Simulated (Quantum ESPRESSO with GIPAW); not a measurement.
# From a shielding tensor to span, skew and asymmetry: 19F in KRb2ScF6

A GIPAW calculation (PBEsol, plane-wave PAW, Quantum ESPRESSO with GIPAW in a patched development version; no macroscopic shape term) gives this shielding tensor, in ppm and Cartesian axes, for one F site of KRb2ScF6 (atom 5; bound to ScKRb4; site symmetry 4mm):

```
     76.94        0.00        0.00
      0.00       76.94        0.00
      0.00        0.00      341.10
```

The cell is the Fm-3m form of a database entry, atoms relaxed, static and at 0 K.

**Task.** Find the isotropic shielding, the principal values, span and skew, and the reduced anisotropy and asymmetry.

1. The isotropic value is a third of the trace: (76.94 + 76.94 + 341.10) / 3 = 165.0 ppm.

2. Line positions depend to first order on the symmetric part alone, (σ + σᵀ)/2, which here differs from the tensor by rounding at most. Less the isotropic value it is

```
    -88.05        0.00        0.00
      0.00      -88.05        0.00
      0.00        0.00      176.11
```

3. For this traceless matrix D, let p = tr(D²)/6 = 7753 and q = det(D)/2 = 682712. With φ = arccos(q / p^(3/2)) / 3 = 0.00°, the eigenvalues are 2√p cos(φ + 120°·m): 176.1, -88.1 and -88.1. So σ11 = 76.9, σ22 = 76.9 and σ33 = 341.1 ppm.

4. Span Ω = σ33 − σ11 = 264.2 ppm. Skew κ = 3(σ_iso − σ22)/Ω = 1.00.

5. In the Haeberlen order, zz is the value farthest from σ_iso (341.1), yy the nearest (76.9). The reduced anisotropy is σ_zz − σ_iso = 176.1 ppm and η = (σ_yy − σ_xx)/(σ_zz − σ_iso) = 0.00. η = 0 and κ = ±1 follow from the axis through the site.

6. From the shielding alone, a static powder pattern of a rigid site is 264.2 ppm wide, with its peak 264.2 ppm from the most shielded edge; dipolar couplings among these abundant spins would blur it.

Measured cost of this study's runs, whether or not they are used above (PBEsol, KRb2ScF6, 10 atoms, k-mesh 3×3×3, cutoff 60 Ry), all on 4 MPI ranks of Arm Neoverse V2, shared host:

| program | run | wall time |
| --- | --- | --- |
| Quantum ESPRESSO's pw.x | SCF | 34 s |
| Quantum ESPRESSO's gipaw.x | NMR shieldings | 3.7 min |

Each time is that of one step. Some steps read the files of earlier runs, which need not all be listed here.

[Banner, clock, file and message-heading lines were taken out of the pw.x and gipaw.x logs.]

[Logs are printed without paths, hosts, clocks, repeated set-up lines and the standing remarks that a program may print on its own settings, such as how far it seeks lower states.]

[Hosts, paths, dates, database ids (printed as entryN), source tags and the programs' standing remarks are cut or masked in the printed files.]

[This study's Quantum ESPRESSO runs used a patched development version (8.0dev).]
